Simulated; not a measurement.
# Bands by layer and vacuum level of bilayer T-ZrS2, part 3 of 3

How far below the vacuum do the levels of bilayer T-ZrS2 lie, and where along the normal do they sit?

DFT, PBEsol, plane-wave PAW, default files, scalar-relativistic (the session's first sound run).

So far, gap on the k-mesh (eV): step 2 (relaxation) 0.958; step 3 (bands by layer) 0.966.

### Step 4. With spin–orbit coupling

This step: DFT, PBEsol, plane-wave PAW, default files, with spin-orbit coupling.

Spin–orbit coupling splits and shifts levels of heavy atoms, so the bands are solved again with spinors.

The input, input.yaml:

```yaml
crystal:
  lattice:
    - [3.6299990409, -3.0e-10, 0.0]
    - [-1.8149995202, 3.1436713853, 0.0]
    - [0.0, 0.0, 23.76564]
  atoms:
    - { symbol: S, position: [0.3333333333, 0.6666666667, 0.6775613198] }
    - { symbol: Zr, position: [0.0, 0.0, 0.6168457856] }
    - { symbol: S, position: [0.6666666667, 0.3333333333, 0.5561291277] }
    - { symbol: S, position: [0.3333333333, 0.6666666667, 0.4438708723] }
    - { symbol: Zr, position: [0.0, 0.0, 0.3831542144] }
    - { symbol: S, position: [0.6666666667, 0.3333333333, 0.3224386802] }
kpoints:
  mp_grid: { grid: [12, 12, 1] }
  band_path:
    path:
      - [0.3333333333333, 0.3333333333333, 0.0]
      - [0.0, 0.0, 0.0]
      - [0.5, 0.0, 0.0]
      - [0.3333333333333, 0.3333333333333, 0.0]
    npoints: 20
scf:
  occupations: { method: fermi_dirac, width: 0.02 }
  n_extra_bands: 18
hamiltonian:
  xc: pbesol
  pseudopotentials: { kind: paw_fr }
output:
  forces: true
  write_potential: true
  volumetric_format: []
  fatbands: true
magnetization:
  noncollinear: true
  spin_orbit: true
```

Command:

```console
$ dft run input.yaml --threads 4 --pin off --max-ram 10240MiB --backend cpu --events-out ev --progress --plain --runs-dir out
```

Numbers of over 12 decimals in the logs are rounded to 6 here.

The program printed:

```text
[...]
non-collinear run that drives no moment, with spin-orbit: no starting moment large enough to seed its density (crystal.atoms[].spin), no starting occupations that ask for one, no magnetisation constraint and no magnetic field, so the semilocal B_xc is pinned to zero
Crystal: 6 atoms, lattice volume = 271.202 Å³
Basis set: ecut = 420 eV, 5215 PW (Γ), exchange–correlation on 50×50×320 points (8 copies of the dense FFT grid, shifted against one another)
Bands: 66, of which v1, the nominal top of the filled ones, is band 48 counted from 1 (47 counted from 0)
Symmetry: 12 space group operations + 12 with time reversal
[...]
k-points: 19 of 144
Projection manifold: j_resolved (fully-relativistic pseudo-atomic orbitals)
[...]
SCF iter   1: F=—  HF=-11809.479395 eV  |F-HF|=—  |Δ(HF+E_count)|=         —  Δρ=3.40e-2  dr2=4.80e0  dr2_m=0.00e0 (ungated)  ethr=3.10e-3  |M|=0.00e0 ∫|m|=0.00e0 μB  |m|>n=0.0e0 m-floor=0.0e0 τ_xc=0.0e0  β_m=0.30  ⟨swp⟩=7.1  Hψ=3323  notcnv=0  defer=22
[...]
spin=Noncollinear: Resta preconditioning applied to the charge; magnetization (m_x, m_y, m_z) channels mix plain (no charge-response kernel on spin).
SCF iter   2: F=—  HF=-11808.375570 eV  |F-HF|=—  |Δ(HF+E_count)|=    1.10e0  Δρ=1.98e-2  dr2=1.50e0  dr2_m=0.00e0 (ungated)  ethr=3.10e-3  |M|=0.00e0 ∫|m|=0.00e0 μB  |m|>n=0.0e0 m-floor=0.0e0 τ_xc=0.0e0  β_m=0.46  ⟨swp⟩=2.2  Hψ=1014  notcnv=0  defer=226
[...]
SCF iter   9: F=-11807.944189 eV  HF=-11807.944189 eV  |F-HF|=4.23e-9  |Δ(HF+E_count)|=   5.98e-8  Δρ=4.76e-6  dr2=7.44e-8  dr2_m=0.00e0 (ungated)  ethr=2.08e-10  |M|=0.00e0 ∫|m|=0.00e0 μB  |m|>n=0.0e0 m-floor=0.0e0 τ_xc=0.0e0  ⟨swp⟩=19.6  Hψ=6187  notcnv=0
SCF 1 converged in 9 iterations: F = -11807.944189 eV  dr2 = 7.44e-8
[...]
SCF converged after 9 iterations
Magnetization: |M| = 0.0000 μB,  M = (+0.0000, +0.0000, +0.0000) μB
Absolute magnetization: 0.0000 μB (∫|m|)
  site 0: m = (+0.0000, +0.0000, +0.0000) μB, |m| = 0.0000 μB  (R = 1.05 Å)
  site 1: m = (+0.0000, +0.0000, +0.0000) μB, |m| = 0.0000 μB  (R = 1.05 Å)
  site 2: m = (+0.0000, +0.0000, +0.0000) μB, |m| = 0.0000 μB  (R = 1.05 Å)
  site 3: m = (+0.0000, +0.0000, +0.0000) μB, |m| = 0.0000 μB  (R = 1.05 Å)
  site 4: m = (+0.0000, +0.0000, +0.0000) μB, |m| = 0.0000 μB  (R = 1.05 Å)
  site 5: m = (+0.0000, +0.0000, +0.0000) μB, |m| = 0.0000 μB  (R = 1.05 Å)
Free energy (F): -11807.944189 eV
[...]
Internal energy: -11807.944189 eV  (E = F + TS)
E sigma→0 (E₀):  -11807.944189 eV
Fermi energy:    0.798634 eV
[...]
--- Forces (eV/Å), atoms counted from 1 ---
  atom   1  S      0.00000000    -0.00000000     0.07606313
  atom   2  Zr    -0.00000000     0.00000000     0.08240970
  atom   3  S     -0.00000000     0.00000000     0.00686579
  atom   4  S      0.00000000    -0.00000000    -0.00686579
  atom   5  Zr     0.00000000    -0.00000000    -0.08240970
  atom   6  S     -0.00000000     0.00000000    -0.07606313
  max |Σ_I F_I| component: 1.85e-17 eV/Å
--- Band table (eV; the first three rows and the last of 19) ---
  k-point 0: bands = [... 44 lower, 0.2732, 0.2732, 0.3493, 0.3493, 1.8765, 1.8765, 1.8796, 1.8796, ... 14 higher]
  k-point 1: bands = [... 44 lower, 0.0912, 0.0912, 0.1741, 0.1741, 1.9429, 1.9429, 1.9965, 1.9965, ... 14 higher]
  k-point 2: bands = [... 44 lower, -0.2740, -0.2740, 0.1696, 0.1696, 1.8782, 1.8782, 1.9231, 1.9231, ... 14 higher]
  k-point 18: bands = [... 44 lower, -1.4867, -1.4867, -1.1330, -1.1330, 2.6092, 2.6092, 2.6989, 2.6989, ... 14 higher]
```

It took 88 s on 4 threads of Intel Xeon 6975P-C (Granite Rapids), shared host; peak memory 1.9 GiB; 5.8 min of CPU time.

Numbers from this step:

```yaml
free_energy: -11807.9442 eV
fermi_energy: 0.7986 eV
gap_on_the_k_mesh: 0.9228 eV
gap_on_the_path: 0.9228 eV
least_direct_gap_on_the_path: 1.527 eV
valence_top_on_path: 0 eV
ionisation_potential_upper_face: 6.313 eV
upper_vacuum_level_less_the_lowest_empty_level_kohn_sham_affinity: 5.39 eV
ionisation_potential_lower_face: 6.313 eV
```

The electronic bands at the labelled points (eV, zero at the valence-band maximum; v1 is the highest filled band, c1 the lowest empty one):

```tsv
point	v4	v3	v2	v1	c1	c2	c3	c4
K	-1.84	-1.84	-1.48	-1.48	2.26	2.26	2.35	2.35
halfway	-0.66	-0.66	-0.57	-0.57	1.90	1.90	2.02	2.02
Γ	-0.08	-0.08	0.00	0.00	1.53	1.53	1.53	1.53
halfway	-0.77	-0.77	-0.35	-0.35	1.33	1.33	1.37	1.37
M	-0.98	-0.98	-0.86	-0.86	0.92	0.92	1.02	1.02
halfway	-1.47	-1.47	-1.16	-1.16	1.62	1.62	1.78	1.78
K	-1.84	-1.84	-1.48	-1.48	2.26	2.26	2.35	2.35
```

Side by side:

```tsv
quantity	this run	base run	difference
ionisation potential, upper face (eV)	6.3127	6.3562	-0.0435
upper vacuum level less the lowest empty level (Kohn–Sham affinity) (eV)	5.39	5.3907	-7.0e-4
gap on the k-mesh (eV)	0.92276	0.96557	-0.0428
```

One result that differs is the gap on the k-mesh, 0.923 eV against 0.966 eV.

### Step 5. Summary of results

- ionisation potential: 6.36 eV
- electron affinity (Kohn–Sham): 5.39 eV

What this shows: The valence top of bilayer T-ZrS2 lies 6.36 eV below the vacuum and the lowest empty level 5.39 eV without spin–orbit coupling (6.31 and 5.39 eV with it). The gap on the path is indirect, from Γ to M; with spin–orbit coupling it is indirect, from Γ to M, 0.92 eV. At 21.2 eV the valence spectrum has its highest listed peaks within 9.85 eV at 1.2 eV (S 3p), 2.5 eV (S 3p) and 3.3 eV (S 3p). At 1486.7 eV the valence spectrum has its highest listed peaks within 13 eV at 1.2 eV (S 3p), 2.5 eV (mixed, S 3p leading), 3.3 eV (mixed, S 3p leading) and 11.5 eV (S 3s), and the deeper Zr 4p line at 26.8 eV is higher still (without the spin–orbit splitting that a measurement shows). The shell named is the one with most of the intensity, cross sections included, not always the one with most states there. With spin-orbit coupling on, the ionisation potential moves from 6.36 to 6.31 eV. The in-plane lattice is the parent's, not this functional's own, and band edges are sensitive to such strain. The affinity uses the Kohn–Sham gap, which is too small, so the true affinity is lower and the true ionisation potential usually higher.

[Logs are printed without paths, hosts, clocks, repeated set-up lines and the standing remarks that a program may print on its own settings, such as how far it seeks lower states.]

[Hosts, paths, dates, database ids (printed as entryN), source tags and the programs' standing remarks are cut or masked in the printed files.]

[Maps of the electrostatic potential energy from the program leave out the sawtooth potential of an applied field or a dipole correction, so their vacuum need not be flat; work functions include it.]
